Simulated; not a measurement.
# Bands by layer and vacuum level of the (001) face of NaBi (6-atom slab), part 4 of 5

Aim: the bands that angle-resolved photoemission would see on the (001) face of NaBi (6-atom slab), and the vacuum level.

DFT, PBEsol, plane-wave PAW, default files, scalar-relativistic (the session's first sound run).

So far, work function, upper face (eV): step 3 (relaxation, PBEsol) 4.75; step 4 (layer-resolved bands, DOS and potential, PBEsol) 4.80; step 5 (with spin–orbit coupling, PBEsol spin-orbit) 4.67.

## 6. Core holes

This step: DFT, PBEsol, plane-wave PAW, default files, scalar-relativistic.

System of this step: NaBi. The cell holds 24 atoms: 12 Bi and 12 Na. Cell: a = 6.810 Å, b = 6.810 Å, c = 28.168 Å, α = 90.0°, β = 90.0°, γ = 90.0°. It derives from NaBi. How the cell was made: stoichiometric; faces unlike. Regions: L1, 4 atoms (4 Bi); L2, 4 atoms (4 Na); L3, 4 atoms (4 Bi); mid, 4 atoms (4 Na); rest, 8 atoms (4 Bi and 4 Na). Vacuum lies along c.

Core levels are what XPS measures. Each chosen atom gets a core hole in a self-consistent pass of its own, in a cell repeated 2×2×1 to part the hole from its images.

input.yaml reads:

```yaml
crystal:
  lattice:
    - [6.81040724, 0.0, 0.0]
    - [0.0, 6.81040724, 0.0]
    - [0.0, 0.0, 28.16784655]
  atoms:
    - { symbol: Bi, position: [0.5, 0.5, 0.715946881] }
    - { symbol: Bi, position: [0.5, 1.0, 0.715946881] }
    - { symbol: Bi, position: [1.0, 0.5, 0.715946881] }
    - { symbol: Bi, position: [1.0, 1.0, 0.715946881] }
    - { symbol: Na, position: [0.25, 0.25, 0.6289978688] }
    - { symbol: Na, position: [0.25, 0.75, 0.6289978688] }
    - { symbol: Na, position: [0.75, 0.25, 0.6289978688] }
    - { symbol: Na, position: [0.75, 0.75, 0.6289978688] }
    - { symbol: Bi, position: [0.5, 0.5, 0.5422788249] }
    - { symbol: Bi, position: [0.5, 1.0, 0.5422788249] }
    - { symbol: Bi, position: [1.0, 0.5, 0.5422788249] }
    - { symbol: Bi, position: [1.0, 1.0, 0.5422788249] }
    - { symbol: Na, position: [0.25, 0.25, 0.456802354] }
    - { symbol: Na, position: [0.25, 0.75, 0.456802354] }
    - { symbol: Na, position: [0.75, 0.25, 0.456802354] }
    - { symbol: Na, position: [0.75, 0.75, 0.456802354] }
    - { symbol: Bi, position: [0.5, 0.5, 0.370407063] }
    - { symbol: Bi, position: [0.5, 1.0, 0.370407063] }
    - { symbol: Bi, position: [1.0, 0.5, 0.370407063] }
    - { symbol: Bi, position: [1.0, 1.0, 0.370407063] }
    - { symbol: Na, position: [0.25, 0.25, 0.284011772] }
    - { symbol: Na, position: [0.25, 0.75, 0.284011772] }
    - { symbol: Na, position: [0.75, 0.25, 0.284011772] }
    - { symbol: Na, position: [0.75, 0.75, 0.284011772] }
kpoints:
  mp_grid: { grid: [6, 6, 1] }
scf:
  occupations: { method: fermi_dirac, width: 0.05 }
  n_extra_bands: 8
hamiltonian:
  xc: pbesol
  pseudopotentials: { kind: paw }
output:
  forces: true
  write_potential: true
  volumetric_format: []
  core_levels:
    shells: { Na: "1s", Bi: "4f" }
    counted_from: fermi_level
    add_spin: false
efield:
  axis: 3
  dipole_correction: true
```

On the command line:

```sh
dft run input.yaml --threads 4 --pin off --max-ram 8192MiB --backend cpu --events-out ev --progress --plain --runs-dir out
```

Numbers of over 12 decimals in the logs are rounded to 6 here.

Log:

```text
scf.n_extra_bands = 8 over 144 filled bands (N_el = 288.0): the run solves 152 bands
Engine: dft, aarch64-unknown-linux-gnu
Pseudopotentials: kind: paw
Pseudopotential: Bi, paw, valence charge 15, recommended cutoff 420 eV (normal), Bi.paw
Pseudopotential: Na, paw, valence charge 9, recommended cutoff 420 eV (normal), Na.paw
Functional definition: PBEsol
  exchange = pbesol_x
  correlation = pbesol_c
Crystal: 24 atoms, lattice volume = 1306.471 Å³
Basis set: ecut = 420 eV, 25547 PW (Γ), exchange–correlation on 96×96×384 points (8 copies of the dense FFT grid, shifted against one another)
Bands: 152, of which v1, the nominal top of the filled ones, is band 144 counted from 1 (143 counted from 0)
Symmetry: 32 space group operations
Space group: P4mm (ITA 99), of the structure as read, at distance tolerance 1.1e-4 Å
k-points: 10 of 36
Non-local potential: Bi, projectors of the file, l = 0: 2, l = 1: 2, l = 2: 2, l = 3: 2
Non-local potential: Na, projectors of the file, l = 0: 3, l = 1: 2, l = 2: 1
PAW form: soft (Blöchl's): semilocal exchange-correlation on the pseudo side does not see the compensation charge
PAW frozen core: Bi, regenerated for the run's functional, and the local potential with it (the file was generated under x = pbe(κ = 0.804, μ = 0.219515), c = pbe(β = 0.066725))
PAW frozen core: Na, regenerated for the run's functional, and the local potential with it (the file was generated under x = pbe(κ = 0.804, μ = 0.219515), c = pbe(β = 0.066725))
PAW one-centre angular grid: Bi, 590 points (default); XC on 64 Gauss nodes
PAW one-centre angular grid: Na, 110 points (default); XC on 64 Gauss nodes
Initial density: superposition of atomic densities (neutral atoms: chi_scale 0, normalization atom), corrected by the library's trained network
Initial wavefunctions: pseudopotential atomic-orbital guess
Functional: x = pbesol(κ = 0.804, μ = 0.123457), c = pbesol(β = 0.046)
SCF iter   1: F=—  HF=-164618.624960 eV  |F-HF|=—  |Δ(HF+E_count)|=         —  Δρ=2.70e-3  dr2=1.97e0  ethr=1.77e-3  p=-0.316 e·Å  D=-4.38e-2 V/Å  ΔV_dip=1.23 eV  dr2_dipole=1.64e0  V_vac-E_F(+/−)=4.63/3.40 eV  ⟨swp⟩=7.8  Hψ=7123  notcnv=0
efield: sawtooth ramp at fractional position 0.9500 (placed from the atoms, in the widest stretch of the axis that holds none; the zero of the levels goes with the place), width 0.1000; the density the first Hamiltonian is built on has a dipole p = -0.316 e·Å; the dipole correction subtracts the counter field D = -4.38e-2 V/Å, which shifts the + side's vacuum level by +1.23 eV against the − side's; the planar-averaged density in the ramp window peaks in size at 8.3e-5 e/Å³
preconditioner: auto → LDOS  [metal: Δε(μ)=0.055 eV  Ē_g=5.519 eV  σ=0.050 eV  W_gap=0.27  n_scr=222 (ndim 8)  ℏωp=8.6 eV  f_vac=0.440  D(μ)=7.61/eV (n_scr^D=28)  β→1.0]
[...]
SCF iter   3: F=—  HF=-164618.477125 eV  |F-HF|=—  |Δ(HF+E_count)|=   9.95e-2  Δρ=4.08e-4  dr2=9.43e-2  ethr=6.60e-4  p=-0.435 e·Å  D=-6.02e-2 V/Å  ΔV_dip=1.70 eV  dr2_dipole=9.78e-2  V_vac-E_F(+/−)=4.74/3.04 eV  ⟨swp⟩=2.1  Hψ=1696  notcnv=0  defer=8
SCF iter   4: F=—  HF=-164618.474242 eV  |F-HF|=—  |Δ(HF+E_count)|=   2.88e-3  Δρ=2.30e-4  dr2=9.58e-3  ethr=3.27e-5  p=-0.456 e·Å  D=-6.32e-2 V/Å  ΔV_dip=1.78 eV  dr2_dipole=8.60e-3  V_vac-E_F(+/−)=4.76/2.98 eV  ⟨swp⟩=2.0  Hψ=1775  notcnv=0  defer=4
SCF iter   5: F=—  HF=-164618.473663 eV  |F-HF|=—  |Δ(HF+E_count)|=   5.80e-4  Δρ=3.80e-5  dr2=1.67e-4  ethr=3.33e-6  p=-0.465 e·Å  D=-6.44e-2 V/Å  ΔV_dip=1.81 eV  dr2_dipole=1.34e-4  V_vac-E_F(+/−)=4.77/2.96 eV  ⟨swp⟩=2.0  Hψ=1700  notcnv=0  defer=4
SCF iter   6: F=—  HF=-164618.473682 eV  |F-HF|=—  |Δ(HF+E_count)|=   1.94e-5  Δρ=1.30e-5  dr2=8.15e-6  ethr=5.79e-8  p=-0.466 e·Å  D=-6.45e-2 V/Å  ΔV_dip=1.82 eV  dr2_dipole=5.36e-6  V_vac-E_F(+/−)=4.77/2.96 eV  ⟨swp⟩=2.0  Hψ=1878  notcnv=0  defer=4
SCF iter   7: F=—  HF=-164618.473506 eV  |F-HF|=—  |Δ(HF+E_count)|=   1.76e-4  Δρ=4.73e-6  dr2=6.96e-7  ethr=2.83e-9  p=-0.466 e·Å  D=-6.45e-2 V/Å  ΔV_dip=1.82 eV  dr2_dipole=7.47e-8  V_vac-E_F(+/−)=4.77/2.96 eV  ⟨swp⟩=2.1  Hψ=2825  notcnv=0  defer=4
SCF iter   8: F=—  HF=-164618.473507 eV  |F-HF|=—  |Δ(HF+E_count)|=   2.14e-7  Δρ=1.34e-6  dr2=2.39e-7  ethr=3.47e-11  p=-0.466 e·Å  D=-6.45e-2 V/Å  ΔV_dip=1.82 eV  dr2_dipole=1.71e-7  V_vac-E_F(+/−)=4.77/2.96 eV  ⟨swp⟩=13.7  Hψ=14562  notcnv=0
SCF iter   9: F=-164618.473507 eV  HF=-164618.473507 eV  |F-HF|=1.21e-8  |Δ(HF+E_count)|=   5.09e-9  Δρ=3.42e-7  dr2=9.38e-9  ethr=3.47e-11  p=-0.466 e·Å  D=-6.45e-2 V/Å  ΔV_dip=1.82 eV  dr2_dipole=6.14e-9  V_vac-E_F(+/−)=4.77/2.96 eV  ⟨swp⟩=9.0  Hψ=10410  notcnv=0
WARN: the bands leave out some 1.963e-1 electrons a cell, over the threshold 1e-3 (by scf.eigensolver.empty_state_threshold): the first level above them, at 2.0597 eV, would hold 1.767e0 of 2 at k-index 9, k = (-0.5000, -0.5000, 0.0000) — raise scf.n_extra_bands (try 173 bands in all)
WARN: efield: at this solve's end the planar-averaged density reaches 1.46e-5 e/Å³ inside the ramp window [0.9145, 0.0855] (bound 1e-5 e/Å³); the window's nearer edge stands 5.59 Å from this solve's nearest atom along the axis. Its work functions, free energy, forces, stress, dipole, levels and responses can be off, and this figure does not tell by how much. A short vacuum, a low `basis.ecutwfc` or `basis.ecutrho_ratio` and negative occupations (`scf.occupations.method`) can put density there. See the manual's quickstart, § The vacuum guard
SCF 1 converged in 9 iterations: F = -164618.473507 eV  dr2 = 9.38e-9
[...]
WARN: The output density's exchange-correlation potential varies sharply where the density is thin. Do not read a vacuum level from v_tot or v_xc, or from such a field of the output density. On a cell that repeats whose density bears no net charge and no dipole along the vacuum's axis use v_es (v_loc + v_h of the components); under efield.dipole_correction with no amplitude use v_es + v_field, which holds any externa [...]
── core hole 1/6: 4f of Bi 0 ──
── 4f of Bi 0: 156.950 eV over the cell without the hole, in 13 iterations ──
── core hole 2/6: 1s of Na 4 ──
── 1s of Na 4: 1066.568 eV over the cell without the hole, in 13 iterations ──
── core hole 3/6: 4f of Bi 8 ──
── core hole 4/6: 1s of Na 12 ──
── core hole 5/6: 4f of Bi 16 ──
```

It took 33 min on 4 threads of Arm Neoverse V2, shared host; peak memory 6.5 GiB.

The run was cut off at the time limit after its SCF loop had closed; no result of it is taken.

## 7. Before relaxation

System of this step: NaBi. The cell holds 6 atoms: 3 Bi and 3 Na. Its edges and angles: a = 3.405 Å, b = 3.405 Å, c = 28.168 Å, α = 90.0°, β = 90.0°, γ = 90.0°. It derives from NaBi. How the cell was made: stoichiometric; faces unlike. Regions: L1, 1 atom (1 Bi); L2, 1 atom (1 Na); L3, 1 atom (1 Bi); mid, 1 atom (1 Na); rest, 2 atoms (1 Bi and 1 Na). Vacuum lies along c.

The unrelaxed cell shows how much of the result comes from relaxation.

input.yaml reads:

```yaml
crystal:
  lattice:
    - [3.40520362, 0.0, 0.0]
    - [0.0, 3.40520362, 0.0]
    - [0.0, 0.0, 28.16784655]
  atoms:
    - { symbol: Bi, position: [1.0, 1.0, 0.715988228] }
    - { symbol: Na, position: [0.5, 0.5, 0.629592937] }
    - { symbol: Bi, position: [1.0, 1.0, 0.543197646] }
    - { symbol: Na, position: [0.5, 0.5, 0.456802354] }
    - { symbol: Bi, position: [1.0, 1.0, 0.370407063] }
    - { symbol: Na, position: [0.5, 0.5, 0.284011772] }
kpoints:
  mp_grid: { grid: [12, 12, 1] }
scf:
  occupations: { method: fermi_dirac, width: 0.05 }
  n_extra_bands: 8
hamiltonian:
  xc: pbesol
  pseudopotentials: { kind: paw }
output:
  forces: true
  write_potential: true
  volumetric_format: []
  efg: { contact_densities: true }
  dos:
    projected: true
    de: 0.05
    e_range: [-30, 12]
    method: { smearing: { sigma: 0.15, scheme: gaussian } }
  eigenstates:
    kpoints:
      - [0.5, 0.5, 0.0]
      - [0.475, 0.475, 0.0]
      - [0.45, 0.45, 0.0]
      - [0.425, 0.425, 0.0]
      - [0.4, 0.4, 0.0]
      - [0.375, 0.375, 0.0]
      # [... 40 more points ...]
      - [0.5, 0.42857143, 0.0]
      - [0.5, 0.46428571, 0.0]
    e_range: [-8.0, 4.0]
    unfold:
      supercell_matrix: [[1, 0, 0], [0, 1, 0], [0, 0, 1]]
      layers:
        axis: 3
        edges: [0.142006, 0.413605, 0.435204, 0.564796, 0.586395, 0.857994]
efield:
  axis: 3
  dipole_correction: true
```

Log:

```text
[...]
Crystal: 6 atoms, lattice volume = 326.618 Å³
Basis set: ecut = 420 eV, 6411 PW (Γ), exchange–correlation on 48×48×384 points (8 copies of the dense FFT grid, shifted against one another)
Bands: 44, of which v1, the nominal top of the filled ones, is band 36 counted from 1 (35 counted from 0)
Symmetry: 8 space group operations
[...]
k-points: 28 of 144
[...]
SCF iter   1: F=—  HF=-41154.665148 eV  |F-HF|=—  |Δ(HF+E_count)|=         —  Δρ=2.69e-3  dr2=6.36e-1  ethr=1.77e-3  p=-0.079 e·Å  D=-4.40e-2 V/Å  ΔV_dip=1.24 eV  dr2_dipole=6.22e-1  V_vac-E_F(+/−)=4.66/3.43 eV  ⟨swp⟩=10.4  Hψ=6128  notcnv=0  defer=5
[...]
SCF iter   9: F=-41154.621810 eV  HF=-41154.621810 eV  |F-HF|=1.96e-8  |Δ(HF+E_count)|=   7.42e-9  Δρ=3.51e-7  dr2=9.86e-9  ethr=1.39e-10  p=-0.118 e·Å  D=-6.54e-2 V/Å  ΔV_dip=1.84 eV  dr2_dipole=1.08e-8  V_vac-E_F(+/−)=4.80/2.96 eV  ⟨swp⟩=8.3  Hψ=8054  notcnv=0
[...]
SCF 1 converged in 9 iterations: F = -41154.621810 eV  dr2 = 9.86e-9
[...]
SCF converged after 9 iterations
Free energy (F): -41154.621810 eV
[...]
Internal energy: -41154.599978 eV  (E = F + TS)
E sigma→0 (E₀):  -41154.610894 eV
Entropy (-TS):   -0.021831 eV (-3.639 meV/atom)
Fermi energy:    2.144806 eV
Dipole field:    D = -0.065527 V/Å  (p = -0.118276 e·Å, saw-weighted, corrected)
Work function:   Φ+ = 4.8023 eV   Φ− = 2.9564 eV
[...]
--- Forces (eV/Å), atoms counted from 1 ---
  atom   1  Bi     0.00000000     0.00000000     0.01407073
  atom   2  Na    -0.00000000     0.00000000     0.04588444
  atom   3  Bi     0.00000000     0.00000000    -0.06868321
  atom   4  Na     0.00000000     0.00000000     0.04055095
  atom   5  Bi    -0.00000000     0.00000000    -0.23655612
  atom   6  Na     0.00000000     0.00000000     0.20474596
  max |Σ_I F_I| component: 1.28e-5 eV/Å
[...]
atom   1  Bi V_zz =   -44.020109   η = 0.0000   by run symmetry: allowed
            electrostatic potential = -17821.025164 V   contact ρ = 17883868.620265 e/Å³
  atom   2  Na V_zz =    -0.278163   η = 0.0000   by run symmetry: allowed
            electrostatic potential = -973.777263 V   contact ρ = 5877.001586 e/Å³
  atom   3  Bi V_zz =   -69.194352   η = 0.0000   by run symmetry: allowed
            electrostatic potential = -17820.940649 V   contact ρ = 17883810.135382 e/Å³
  atom   4  Na V_zz =    -0.329878   η = 0.0000   by run symmetry: allowed
            electrostatic potential = -973.480407 V   contact ρ = 5877.002903 e/Å³
  atom   5  Bi V_zz =   -61.588651   η = 0.0000   by run symmetry: allowed
            electrostatic potential = -17820.881582 V   contact ρ = 17883830.560902 e/Å³
  atom   6  Na V_zz =    +0.249425   η = 0.0000   by run symmetry: allowed
            electrostatic potential = -972.772820 V   contact ρ = 5877.614957 e/Å³
--- Band table (eV; the first three rows and the last of 28) ---
  k-point 0: bands = [... 32 lower, 0.1100, 1.3769, 3.6223, 4.6545, 5.0840, 5.0840, 5.2110, 5.2110, ... 4 higher]
  k-point 1: bands = [... 32 lower, 0.1926, 1.4592, 3.5845, 4.1156, 4.2325, 4.6275, 4.8434, 5.1678, ... 4 higher]
  k-point 2: bands = [... 32 lower, 0.4305, 1.6628, 2.3202, 2.4526, 2.9704, 4.0810, 5.0418, 5.4091, ... 4 higher]
  k-point 27: bands = [... 32 lower, -0.2700, -0.2700, 0.2286, 0.2286, 2.2037, 2.8798, 3.7394, 4.6214, ... 4 higher]
```

Elapsed: 26 s, on 4 threads; peak memory 0.98 GiB.

This step gave:

```yaml
free_energy: -41154.6218 eV
energy_at_zero_smearing: -41154.6109 eV
smearing_term_ts: 0.02183 eV
fermi_energy: 2.145 eV
dos_at_the_fermi_level: 2.699 states/eV/cell
work_function_upper_face: 4.801 eV
work_function_lower_face: 2.958 eV
```

A(k,E), total over k along the path and E. Zero: Fermi level.

Values in eV⁻¹, 12 rows by 16 columns, each cell a mean:
```
2.1 1.2 0.1 0.8 1.1 3.3 5.6 3.6 1.3 1.4 1.2 0.7 2.4 2.3 1.6 2.1
1.0 0.2 0.9 0.1 1.3 4.1 1.1 2.2 1.0 0.1 1.2 2.5 2.9 1.4 0.2 1.0
1.2 1.1 0.5 1.1 3.7 1.2 0.2 0.9 0.8 0.4 0.9 0.6 0.2 1.7 1.1 1.2
1.1 1.3 1.1 3.4 3.0 0.3 0.1 0.1 1.7 0.7 0.6 1.0 1.1 2.2 1.7 1.1
0.1 1.0 4.0 4.0 0.7 0.8 1.0 1.0 1.7 1.4 1.0 1.1 1.2 1.7 2.3 0.1
2.4 4.7 4.3 1.5 0.8 1.0 1.0 1.0 1.2 2.2 1.4 1.1 1.0 0.2 1.8 2.8
3.8 1.6 0.1 0.8 1.2 1.0 0.6 0.8 1.1 2.5 1.0 0.1 0.2 1.2 2.4 3.6
0.1 0.0 0.0 0.0 0.6 1.1 1.5 1.2 0.9 0.4 2.2 1.9 2.6 2.0 0.4 0.1
0.0 0.0 0.0 0.0 0.0 0.1 0.1 0.1 0.0 0.0 0.4 1.3 0.6 0.1 0.0 0.0
0.0 0.0 0.0 0.0 0.0 0.0 0.0 0.0 0.0 0.0 0.0 0.0 0.0 0.0 0.0 0.0
0.0 0.0 0.0 0.0 0.0 0.0 0.0 0.0 0.0 0.0 0.0 0.0 0.0 0.0 0.0 0.0
0.0 0.0 0.0 0.0 0.0 0.0 0.0 0.0 0.0 0.0 0.0 0.0 0.0 0.0 0.0 0.0
```
Columns: k along the path (Å⁻¹) from 0 to 3.15; rows upwards: E (eV) from -7.7 to 3.18.

Peaks of A(k,E) at the labelled points: for each region the eleven nearest the zero at most, each over 6 % of that point's highest, and the highest may be left out; weight and spread sum the levels within three half widths or 0.3 eV, so near peaks share levels. Peaks of the spectral function, the first 40 of 87 rows:

| point | weight on | E (eV) | A (1/eV) | weight near the peak | rms spread of levels (eV) |
| --- | --- | --- | --- | --- | --- |
| M | total | -2.56 | 14.16 | 4 | 0.072 |
| M | total | -2.42 | 14.19 | 4 | 0.072 |
| M | total | -1.92 | 12.88 | 2 | 0 |
| M | total | 0.06 | 6.431 | 1 | 0 |
| M | total | 0.74 | 6.384 | 1 | 0 |
| M | total | 1.6 | 6.372 | 1 | 0 |
| M | total | 2.48 | 6.578 | 1 | 0 |
| M | total | 2.78 | 6.622 | 1 | 0 |
| M | top | -2.42 | 0.924 | 0.145 | 0.05 |
| M | top | -1.92 | 12.49 | 1.971 | 0 |
| M | top | 0.06 | 0.955 | 0.146 | 0 |
| M | top | 0.74 | 2.287 | 0.358 | 0 |
| M | top | 1.6 | 4.506 | 0.713 | 0 |
| M | top | 2.78 | 0.814 | 0.121 | 0 |
| M | middle | -2.54 | 2.781 | 1.585 | 0.056 |
| M | middle | -2.42 | 8.343 | 1.585 | 0.056 |
| M | middle | 0.06 | 2.034 | 0.318 | 0 |
| M | middle | 0.74 | 0.972 | 0.151 | 0 |
| M | middle | 1.6 | 1.058 | 0.165 | 0 |
| M | middle | 2.48 | 1.805 | 0.271 | 0 |
| M | middle | 2.78 | 2.866 | 0.441 | 0 |
| M | bottom | -2.56 | 10.12 | 1.882 | 0.054 |
| M | bottom | -2.42 | 3.189 | 1.882 | 0.054 |
| M | bottom | 0.06 | 2.338 | 0.364 | 0 |
| M | bottom | 0.74 | 2.387 | 0.375 | 0 |
| M | bottom | 2.48 | 3.816 | 0.591 | 0 |
| M | bottom | 2.78 | 2.116 | 0.312 | 0 |
| Γ | total | -3.96 | 6.312 | 1 | 0 |
| Γ | total | -3.18 | 6.354 | 1 | 0 |
| Γ | total | -2.04 | 6.33 | 1 | 0 |
| Γ | total | -0.76 | 6.238 | 1 | 0 |
| Γ | total | 1.48 | 6.41 | 1 | 0 |
| Γ | total | 2.5 | 6.462 | 1 | 0 |
| Γ | total | 2.94 | 14.7 | 4 | 0.063 |
| Γ | total | 3.06 | 14.7 | 4 | 0.063 |
| Γ | top | -3.96 | 0.839 | 0.131 | 0 |
| Γ | top | -3.18 | 2.408 | 0.38 | 0 |
| Γ | top | -2.04 | 4.305 | 0.682 | 0 |
| Γ | top | 1.48 | 1.779 | 0.278 | 0 |
| Γ | top | 2.5 | 1.554 | 0.246 | 0 |

The DOS has structure finer than the step of the table below, so its rows give means over 1 eV, whole bins alone (the curve runs from -26.9 to 3.27 eV). Peaks (eV: height): total -24.9: 21.0, -24.2: 22.3, -22.4: 75.1; Bi 6p -1.2: 3.49, -0.7: 2.97, 0.3: 2.78, 0.9: 2.15; Bi 6s -10.2: 3.00; Na 3s 1.4: 1.08, 2.1: 1.01, 2.8: 1.33, 3.2: 1.19; Na 3p* 2.8: 1.61.

* holds the states left over by the projection beside any projected weight of its own. DOS against E, zero at the Fermi level; means over each step; values in states/eV/cell:

| E (eV) | total | Bi 6p | Bi 6s | Na 3s | Na 3p* | Bi 5d | Na 2p |
| --- | --- | --- | --- | --- | --- | --- | --- |
| -26 | 0 | 0 | 0 | 0 | 0 | 0 | 3.0e-5 |
| -25 | 6.17 | 0.00342 | 2.4e-4 | 0.00217 | 0 | 8.1e-4 | 6.17 |
| -24 | 11.8 | 0.0129 | 9.4e-4 | 0.00408 | 0 | 0.00620 | 11.8 |
| -23 | 7.64 | 0.00288 | 0.00102 | 0.00102 | 0 | 7.63 | 0.00208 |
| -22 | 22.4 | 0.00630 | 0.00177 | 0.00233 | 0.00300 | 22.3 | 0.00229 |
| -21 | 0 | 0 | 0 | 0 | 0 | 0 | 0 |
| -20 | 0 | 0 | 0 | 0 | 0 | 0 | 0 |
| -19 | 0 | 0 | 0 | 0 | 0 | 0 | 0 |
| -18 | 0 | 0 | 0 | 0 | 0 | 0 | 0 |
| -17 | 0 | 0 | 0 | 0 | 0 | 0 | 0 |
| -16 | 0 | 0 | 0 | 0 | 0 | 0 | 0 |
| -15 | 0 | 0 | 0 | 0 | 0 | 0 | 0 |
| -14 | 0 | 0 | 0 | 0 | 0 | 0 | 0 |
| -13 | 0 | 0 | 0 | 0 | 0 | 0 | 0 |
| -12 | 0.470 | 0.0148 | 0.381 | 0.0736 | 8.2e-4 | 2.6e-4 | 0 |
| -11 | 2.10 | 0.142 | 1.80 | 0.157 | 0.00358 | 0.00105 | 0 |
| -10 | 2.52 | 0.155 | 2.31 | 0.0416 | 0.00425 | 0.00157 | 0 |
| -9 | 0.894 | 0.0417 | 0.849 | 0.00190 | 0.00113 | 1.9e-4 | 0 |
| -8 | 0.0150 | 1.6e-4 | 0.0148 | 0 | 1.3e-5 | 0 | 0 |
| -7 | 0 | 0 | 0 | 0 | 0 | 0 | 0 |
| -6 | 0 | 0 | 0 | 0 | 0 | 0 | 0 |
| -5 | 0.00182 | 0.00166 | 0 | 1.6e-4 | 4.1e-6 | 0 | 0 |
| -4 | 1.03 | 0.884 | 0.0144 | 0.122 | 0.00489 | 3.1e-4 | 0 |
| -3 | 2.72 | 2.32 | 0.0719 | 0.308 | 0.0242 | 0.00148 | 0 |
| -2 | 3.41 | 2.95 | 0.105 | 0.302 | 0.0525 | 0.00196 | 0 |
| -1 | 3.40 | 2.93 | 0.119 | 0.245 | 0.0991 | 0.00215 | 0 |
| 0 | 2.89 | 2.32 | 0.0970 | 0.345 | 0.129 | 0.00161 | 0 |
| 1 | 2.21 | 1.44 | 0.0682 | 0.530 | 0.164 | 0.00130 | 0 |
| 2 | 2.66 | 1.30 | 0.0661 | 0.742 | 0.545 | 0.00145 | 0 |

The planar mean, electrostatic potential oscillates, so the rows of the table below give means over windows of 1 Å about each position, cut where the curve ends. Its maxima inside the range that stand out by 2 % of the span (Å: eV): 9.1: 0.934, 11.9: 0.932, 13.9: 1.06, 16.7: 1.10, 18.8: 1.31, 26.7: 4.80. Its minima: 7.9: -6.71, 10.4: -16.5, 12.9: -6.17, 15.3: -16.4, 17.8: -5.93, 20.1: -16.1.

From the Fermi level. Table of planar mean, electrostatic potential by z; means over each step:

| z (Å) | planar mean, electrostatic potential (eV) |
| --- | --- |
| 0 | 3.71 |
| 1 | 3.23 |
| 2 | 2.96 |
| 3 | 2.96 |
| 4 | 2.94 |
| 5 | 2.84 |
| 6 | 2.33 |
| 7 | 0.249 |
| 8 | -4.94 |
| 9 | 0.113 |
| 10 | -10.3 |
| 11 | -8.23 |
| 12 | -0.108 |
| 13 | -4.16 |
| 14 | 0.0903 |
| 15 | -12.0 |
| 16 | -6.03 |
| 17 | -0.485 |
| 18 | -3.31 |
| 19 | -0.292 |
| 20 | -13.1 |
| 21 | -3.14 |
| 22 | 4.11 |
| 23 | 4.75 |
| 24 | 4.80 |
| 25 | 4.80 |
| 26 | 4.80 |
| 27 | 4.62 |
| 28 | 4.15 |

Levels are drawn here with a half width of 0.05 eV, so heights of A(k,E) don't compare between steps with other widths.

The two runs compared:

| quantity | this run | base run | difference |
| --- | --- | --- | --- |
| work function, upper face (eV) | 4.8009 | 4.7999 | 0.00100 |
| work function, lower face (eV) | 2.9578 | 2.9568 | 0.00100 |
| DOS at the Fermi level (states/eV/cell) | 2.6986 | 2.6839 | 0.0147 |

(Continued in part 5 of 5.)

[Logs are printed without paths, hosts, clocks, repeated set-up lines and the standing remarks that a program may print on its own settings, such as how far it seeks lower states.]

[Hosts, paths, dates, database ids (printed as entryN), source tags and the programs' standing remarks are cut or masked in the printed files.]

[Maps of the electrostatic potential energy from the program leave out the sawtooth potential of an applied field or a dipole correction, so their vacuum need not be flat; work functions include it.]
